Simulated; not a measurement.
# VH (Fm-3m): phonon inputs changed

Aim: a phonon run on VH (Fm-3m) at the usual settings, then tests of other inputs against it.

Main program and level: unnamed code; DFT LDA, scalar-relativistic, plane waves, norm-conserving pseudopotentials.

This is a report of a sequence of runs, with most program output left out.

## 1. Starting point

Symmetry: Fm-3m, No. 225, cubic system. The conventional cell has a = 3.869 Å, b = 3.869 Å, c = 3.869 Å, α = 90.00°, β = 90.00°, γ = 90.00°. Nearest to V lie 6 H at 1.93 Å. Nearest to H lie 6 V at 1.93 Å. Farther neighbours are not listed.

## 2. Modes at Γ

The cell comes from relaxations at this level that are not shown. The zone centre comes first: it holds the modes that light can see, as far as symmetry allows. No field response is asked, since the mesh shows no gap.

Input file input.yaml:

```yaml
crystal:
  lattice:
    - [0.0, 1.9342684163, 1.9342684163]
    - [1.9342684163, 0.0, 1.9342684163]
    - [1.9342684163, 1.9342684163, 0.0]
  atoms:
    - { symbol: V, position: [0.0, 0.0, 0.0] }
    - { symbol: H, position: [0.5, 0.5, 0.5] }
kpoints:
  mp_grid: { grid: [16, 16, 16] }
hamiltonian:
  xc: lda
  pseudopotentials: { kind: nc }
scf:
  occupations: { method: methfessel_paxton, width: 0.15 }
output:
  eigenvalues: true
phonons:
  method: dfpt
```

Launch:

```bash
$ dft run input.yaml --threads 4 --pin off --max-ram 7168MiB --backend cpu --events-out ev --progress --plain --runs-dir out
```

Elapsed: 12 s, on 4 threads of Arm Neoverse V2, shared host; peak memory 0.74 GiB; 47 s of CPU time.

This run has no spin polarisation, although V can carry a moment.

Numbers from this step:

* volume per atom: 7.237 Å³
* gap on the k-mesh: 0 eV
* sum-rule residual before enforcement: 6.81e-5 eV/Å²
* point group: m-3m
* highest optical mode at the zone centre (no LO-TO term): 1068 cm⁻¹
* lowest optical zone-centre mode: 1068 cm⁻¹

Patterns of degenerate modes are one choice out of their space. The modes at Γ (shares of kinetic energy by element, %):

```tsv
mode	frequency (cm⁻¹)	symmetry	V %	H %
1	0.0	acoustic	98	2
2	0.0	acoustic	98	2
3	0.0	acoustic	98	2
4	1067.7	T1u	2	98
5	1067.7	T1u	2	98
6	1067.7	T1u	2	98
```

Displacements in mode 6 (1067.7 cm⁻¹), the largest set to 1:
```
V1   0.00  0.00 -0.02
H2   0.00  0.00  1.00
```

Before it was imposed, the acoustic sum rule was missed by 6.8e-5 eV/Å². Small misses are needed for a sound result but don't prove that mesh and cutoff are converged. The lowest optical mode is real, 1068 cm⁻¹.

## 3. Response at finite wavevector

Stability and thermal properties need the whole zone. Linear response on a 4×4×4 q mesh gives force constants as far as a supercell of that size would.

Edit input.yaml of step 2 so:

```diff
@@ -19 +19,8 @@
   method: dfpt
+  qmesh: [4, 4, 4]
+  temperatures: { t_max: 1000, t_step: 50 }
+  qpath:
+    path:
+      - [[0.0, 0.0, 0.0], [0.5, 0.0, 0.5], [0.625, 0.25, 0.625]]
+      - [[0.375, 0.375, 0.75], [0.0, 0.0, 0.0], [0.5, 0.5, 0.5], [0.5, 0.25, 0.75], [0.5, 0.0, 0.5]]
+    npoints: 10
```

Elapsed: 7.2 min, on 4 threads; peak memory 4.4 GiB.

Numbers from this step:

```
sum-rule residual before enforcement                       : 2.92e-5 eV/Å²
lowest frequency on the path                               : 0 cm⁻¹
highest frequency on the path or at a solved wavevector    : 1128 cm⁻¹
mean frequency                                             : 627.6 cm⁻¹
Debye temperature (second moment)                          : 1428 K
logarithmic mean frequency                                 : 421.9 cm⁻¹
lowest mode on the q mesh (acoustic modes at Γ apart)      : 75.13 cm⁻¹
zero-point energy per atom                                 : 116.7 meV
heat capacity at 300 K                                     : 13.52 J/(mol atoms K)
vibrational entropy at 300 K                               : 16.21 J/(mol atoms K)
edges of the widest gap between branches, on path and mesh : 378.6, 1037 cm⁻¹
```

Frequencies (cm⁻¹) solved at each irreducible wavevector; negative means imaginary. Frequencies by wavevector, by row:

```tsv
q in reciprocal lattice units	star	mode 1	mode 2	mode 3	mode 4	mode 5	mode 6
0 0 0	1	0	0	0	1068	1068	1068
0 0 0.25	8	75.1	75.1	232.2	1047	1047	1053
0 0 -0.5	4	106.3	106.3	378.6	1037	1037	1052
0 0.25 0.25	6	82.2	82.2	204.9	1048	1048	1094
0 0.25 -0.5	24	159.3	164.4	297.1	1067	1071	1085
0 0.25 -0.25	12	121	185.3	305.3	1048	1066	1070
0 -0.5 -0.5	3	183.1	183.1	306.1	1086	1086	1128
0.25 -0.5 -0.25	6	214.3	232.4	232.4	1084	1084	1093
```

Symmetry leaves 8 wavevectors to solve. The lowest mode among them, the acoustic zeros apart, lies at q = (0, 0, 0.25) and is real, 75.1 cm⁻¹.

## 4. Test: one atom moved

The change under test: one atom moved. Away from rest the second derivatives are not those of a minimum. Against the base run the input also has no q mesh and a cap on SCF iterations.

input.yaml, the sections that differ from step 3:

```yaml
crystal:
  lattice:
    - [0.0, 1.9342684163, 1.9342684163]
    - [1.9342684163, 0.0, 1.9342684163]
    - [1.9342684163, 1.9342684163, 0.0]
  atoms:
    - { symbol: V, position: [-0.0206796532, 0.0206796532, 0.0206796532] }
    - { symbol: H, position: [0.5, 0.5, 0.5] }
scf:
  occupations: { method: methfessel_paxton, width: 0.15 }
  max_iter: 50
phonons:
  method: dfpt
# kpoints, hamiltonian, output: as in step 3
```

It took 38 s on 4 threads; peak memory 1.1 GiB.

The run finished. A setting was moved off its sound value on purpose, so it serves as a test and not as the result.

The fault put into the input: an atom off its rest position.

## 5. Test: a typed displacement of 0.03 Å

The change under test: a typed displacement of 0.03 Å. A short step drowns in force noise and a long one picks up anharmonic terms. Against the base run the input also has finite displacements, to which this key belongs, in place of linear response, in a 2×2×2 supercell.

Input file input.yaml:

```yaml
crystal:
  lattice:
    - [0.0, 1.9342684163, 1.9342684163]
    - [1.9342684163, 0.0, 1.9342684163]
    - [1.9342684163, 1.9342684163, 0.0]
  atoms:
    - { symbol: V, position: [0.0, 0.0, 0.0] }
    - { symbol: H, position: [0.5, 0.5, 0.5] }
kpoints:
  mp_grid: { grid: [16, 16, 16] }
hamiltonian:
  xc: lda
  pseudopotentials: { kind: nc }
scf:
  occupations: { method: methfessel_paxton, width: 0.15 }
output:
  eigenvalues: true
phonons:
  method: fd
  supercell: [2, 2, 2]
  temperatures: { t_max: 1000, t_step: 50 }
  qpath:
    path:
      - [[0.0, 0.0, 0.0], [0.5, 0.0, 0.5], [0.625, 0.25, 0.625]]
      - [[0.375, 0.375, 0.75], [0.0, 0.0, 0.0], [0.5, 0.5, 0.5], [0.5, 0.25, 0.75], [0.5, 0.0, 0.5]]
    npoints: 10
  amplitude: 0.03
```

It took 3.5 min on 4 threads; peak memory 2 GiB; 14 min of CPU time.

This step gave:

```
atoms in the supercell                                  : 16
sum-rule residual before enforcement                    : 5.65e-4 eV/Å²
highest frequency on the path or at a solved wavevector : 1129 cm⁻¹
mean frequency                                          : 635.3 cm⁻¹
```

Patterns of degenerate modes are one choice out of their space. Modes at Γ, with each element's share of the kinetic energy:

```tsv
mode	frequency (cm⁻¹)	symmetry	V %	H %
1	0.0	acoustic	98	2
2	0.0	acoustic	98	2
3	0.0	acoustic	98	2
4	1068.5	T1u	2	98
5	1068.5	T1u	2	98
6	1068.5	T1u	2	98
```

With finite displacements and a typed displacement of 0.03 Å in place of linear response, the modes at Γ move by up to 0.7 cm⁻¹. The program judged the typed step too long and went on with 0.015 Å, as its log says.

## 6. Test: Fermi-Dirac smearing 0.025 eV

The change under test: Fermi-Dirac smearing 0.025 eV. Smearing changes how the states near the Fermi level or the gap screen a displacement. Against the base run the input also has a 2×2×2 q mesh.

Edit input.yaml of step 5 so:

```diff
@@ -14,3 +14,3 @@
 scf:
-  occupations: { method: methfessel_paxton, width: 0.15 }
+  occupations: { method: fermi_dirac, width: 0.025 }
 output:
@@ -18,4 +18,4 @@
 phonons:
-  method: fd
-  supercell: [2, 2, 2]
+  method: dfpt
+  qmesh: [2, 2, 2]
   temperatures: { t_max: 1000, t_step: 50 }
@@ -26,2 +26 @@
     npoints: 10
-  amplitude: 0.03
```

It took 38 s on 4 threads; peak memory 1.7 GiB; 2.5 min of CPU time.

This step gave:

```yaml
sum_rule_residual_before_enforcement: 6.48e-4 eV/Å²
highest_frequency_on_the_path_or_at_a_solved_wavevector: 1130 cm⁻¹
mean_frequency: 633.5 cm⁻¹
highest_optical_mode_at_the_zone_centre_no_lo_to_term: 1067 cm⁻¹
lowest_optical_zone_centre_mode: 1067 cm⁻¹
lowest_mode_on_the_q_mesh_acoustic_modes_at_gamma_apart: 89.33 cm⁻¹
edges_of_the_widest_gap_between_branches_on_path_and_mesh: 378.6, 1036 cm⁻¹
```

Frequencies (cm⁻¹) solved at each irreducible wavevector; negative means imaginary. Frequencies by wavevector, by row:

```tsv
q in reciprocal lattice units	star	mode 1	mode 2	mode 3	mode 4	mode 5	mode 6
0 0 0	1	0	0	0	1067	1067	1067
0 0 -0.5	4	89.3	89.3	378.6	1036	1036	1052
0 -0.5 -0.5	3	183.3	183.3	313.5	1087	1087	1130
```

Patterns of degenerate modes are one choice out of their space. Modes at Γ, with each element's share of the kinetic energy:

```tsv
mode	frequency (cm⁻¹)	symmetry	V %	H %
1	0.0	acoustic	98	2
2	0.0	acoustic	98	2
3	0.0	acoustic	98	2
4	1067.3	T1u	2	98
5	1067.3	T1u	2	98
6	1067.3	T1u	2	98
```

With Fermi-Dirac smearing 0.025 eV the modes at Γ move by up to 0.5 cm⁻¹.

## 7. Test: Gaussian smearing 0.3 eV

The change under test: Gaussian smearing 0.3 eV. Smearing changes how the states near the Fermi level or the gap screen a displacement. Against the base run the input also has a 2×2×2 q mesh.

Edit input.yaml of step 6 so:

```diff
@@ -14,3 +14,3 @@
 scf:
-  occupations: { method: fermi_dirac, width: 0.025 }
+  occupations: { method: gaussian, width: 0.3 }
 output:
```

Elapsed: 42 s, on 4 threads; peak memory 1.8 GiB.

This step gave:

- sum-rule residual before enforcement: 5.55e-4 eV/Å²
- highest frequency on the path or at a solved wavevector: 1125 cm⁻¹
- mean frequency: 640.1 cm⁻¹
- lowest mode on the q mesh (acoustic modes at Γ apart): 150.1 cm⁻¹
- edges of the widest gap between branches, on path and mesh: 371.1, 1043 cm⁻¹

Frequencies (cm⁻¹) solved at each irreducible wavevector; negative means imaginary. Frequencies by wavevector, by row:

```tsv
q in reciprocal lattice units	star	mode 1	mode 2	mode 3	mode 4	mode 5	mode 6
0 0 0	1	0	0	0	1067	1067	1067
0 0 -0.5	4	150.1	150.1	371.1	1043	1043	1046
0 -0.5 -0.5	3	187.6	187.6	297.6	1084	1084	1124
```

Patterns of degenerate modes are one choice out of their space. Modes at Γ, with each element's share of the kinetic energy:

```tsv
mode	frequency (cm⁻¹)	symmetry	V %	H %
1	0.0	acoustic	98	2
2	0.0	acoustic	98	2
3	0.0	acoustic	98	2
4	1066.6	T1u	2	98
5	1066.6	T1u	2	98
6	1066.6	T1u	2	98
```

With Gaussian smearing 0.3 eV the modes at Γ move by up to 1.1 cm⁻¹.

## 8. What came out

| Property | Result |
| --- | --- |
| highest optical mode at the zone centre (no LO-TO term), base | 1068 cm⁻¹ |
| lowest optical zone-centre mode, base | 1068 cm⁻¹ |
| highest optical mode at the zone centre (no LO-TO term), a typed displacement of 0.03 Å | 1068 cm⁻¹ |
| lowest optical zone-centre mode, a typed displacement of 0.03 Å | 1068 cm⁻¹ |
| highest optical mode at the zone centre (no LO-TO term), Fermi-Dirac smearing 0.025 eV | 1067 cm⁻¹ |
| lowest optical zone-centre mode, Fermi-Dirac smearing 0.025 eV | 1067 cm⁻¹ |
| highest optical mode at the zone centre (no LO-TO term), Gaussian smearing 0.3 eV | 1067 cm⁻¹ |
| lowest optical zone-centre mode, Gaussian smearing 0.3 eV | 1067 cm⁻¹ |

**Reading.** Of the tests that ran, the largest move (58.6 cm⁻¹) comes with one atom moved. With one atom moved the modes at Γ move by up to 58.6 cm⁻¹, and the result is not to be trusted. With finite displacements and a typed displacement of 0.03 Å in place of linear response, the modes at Γ move by up to 0.7 cm⁻¹. The program judged the typed step too long and went on with 0.015 Å, as its log says. With Fermi-Dirac smearing 0.025 eV the modes at Γ move by up to 0.5 cm⁻¹. With Gaussian smearing 0.3 eV the modes at Γ move by up to 1.1 cm⁻¹. With no gap, or one that is small against the smearing, the frequencies hang on the k mesh and the smearing, most of all near Kohn anomalies. The phonon runs are without spin polarisation, although V often carries a moment. A phonon run warned that its eigensolver left some bands unconverged in a pass. These are harmonic frequencies at zero temperature: anharmonic shifts, linewidths and thermal expansion are left out.

[Logs are printed without paths, hosts, clocks, repeated set-up lines and the standing remarks that a program may print on its own settings, such as how far it seeks lower states.]

[Hosts, paths, dates, database ids (printed as entryN), source tags and the programs' standing remarks are cut or masked in the printed files.]
